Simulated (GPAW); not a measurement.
# Calculated records

Quasiparticle gap of Sr2GaSbO6 (I4/m) in GPAW. The structure is tetragonal, space group I4/m (No. 87). The conventional cell has a = 5.595 Å, b = 5.595 Å, c = 8.106 Å, α = 90.00°, β = 90.00°, γ = 90.00°. Nearest to Sr lie 12 O at 2.61 to 3.07 Å. Ga has 6 O at 2.00 to 2.04 Å nearest. Nearest to Sb lie 6 O at 2.01 Å. Nearest to O lie 1 Ga at 2.00 Å and 1 Sb at 2.01 Å and 4 Sr at 2.61 to 3.07 Å. O has 1 Sb at 2.01 Å and 1 Ga at 2.04 Å and 4 Sr at 2.80 Å nearest. Farther neighbours and most contacts between anions are not listed. The calculation used DFT, LDA, plane waves, PAW (and 1 further level or step) in GPAW 26.7.0, with cutoff 600 eV, GPAW PAW setups 1.2.1 data release, 4×4×4 k-mesh, nbands 160 in one of its runs. The LDA gap is 1.17 eV, indirect (only 3 meV under the direct gap) and the G0W0 gap on the mesh is 2.90 eV. The GW settings are 4×4×4 mesh, 150 bands, screening to 65 eV, Godby-Needs plasmon pole and the known limits are not at the basis limit; no spin-orbit coupling. It took 4 runs, 15 min in all on 8 MPI ranks of Arm Neoverse V1, shared host (the runs of this entry). G0W0 moves the gap on the mesh from 1.17 eV to 2.90 eV (+1.72 eV), with Z of 0.78 and 0.82 at the edges. Only 2 of the mesh's irreducible points were corrected, so a valley elsewhere could overtake. The cell and positions are those that the Materials Project relaxed with its own functionals (PBE, PBE+U or r2SCAN), kept fixed. Limits: no spin-orbit coupling. Bands and cutoff are finite, so the gap is not at the basis limit. The miss can reach some tenths of an eV and take either sign; the mesh is an error of its own.

```xyz
10
Lattice="-2.7973 2.7973 4.0530 2.7973 -2.7973 4.0530 2.7973 2.7973 -4.0530" Properties=species:S:1:pos:R:3 pbc="T T T"
Sr    0.0000    2.7973    2.0265
Sr    2.7973    0.0000    2.0265
Ga    0.0000    0.0000    0.0000
Sb    0.0000    0.0000    4.0530
O     1.1671    1.6333    4.0530
O     1.6333   -1.1671    4.0530
O     1.1640    3.9644    0.0000
O     1.6302    1.1640    0.0000
O     0.0000    0.0000    6.0625
O     0.0000    0.0000    2.0435
```

[Paths, hosts, dates, memory and timing lines, banners, echoed tables and standing remarks are left out of the program output.]

[Logs are printed without paths, hosts, clocks, repeated set-up lines and the standing remarks that a program may print on its own settings, such as how far it seeks lower states.]

[Runs of the session that timed out or met a known fault of the program may be left out.]

[Hosts, paths, dates, database ids (printed as entryN), source tags and the programs' standing remarks are cut or masked in the printed files.]
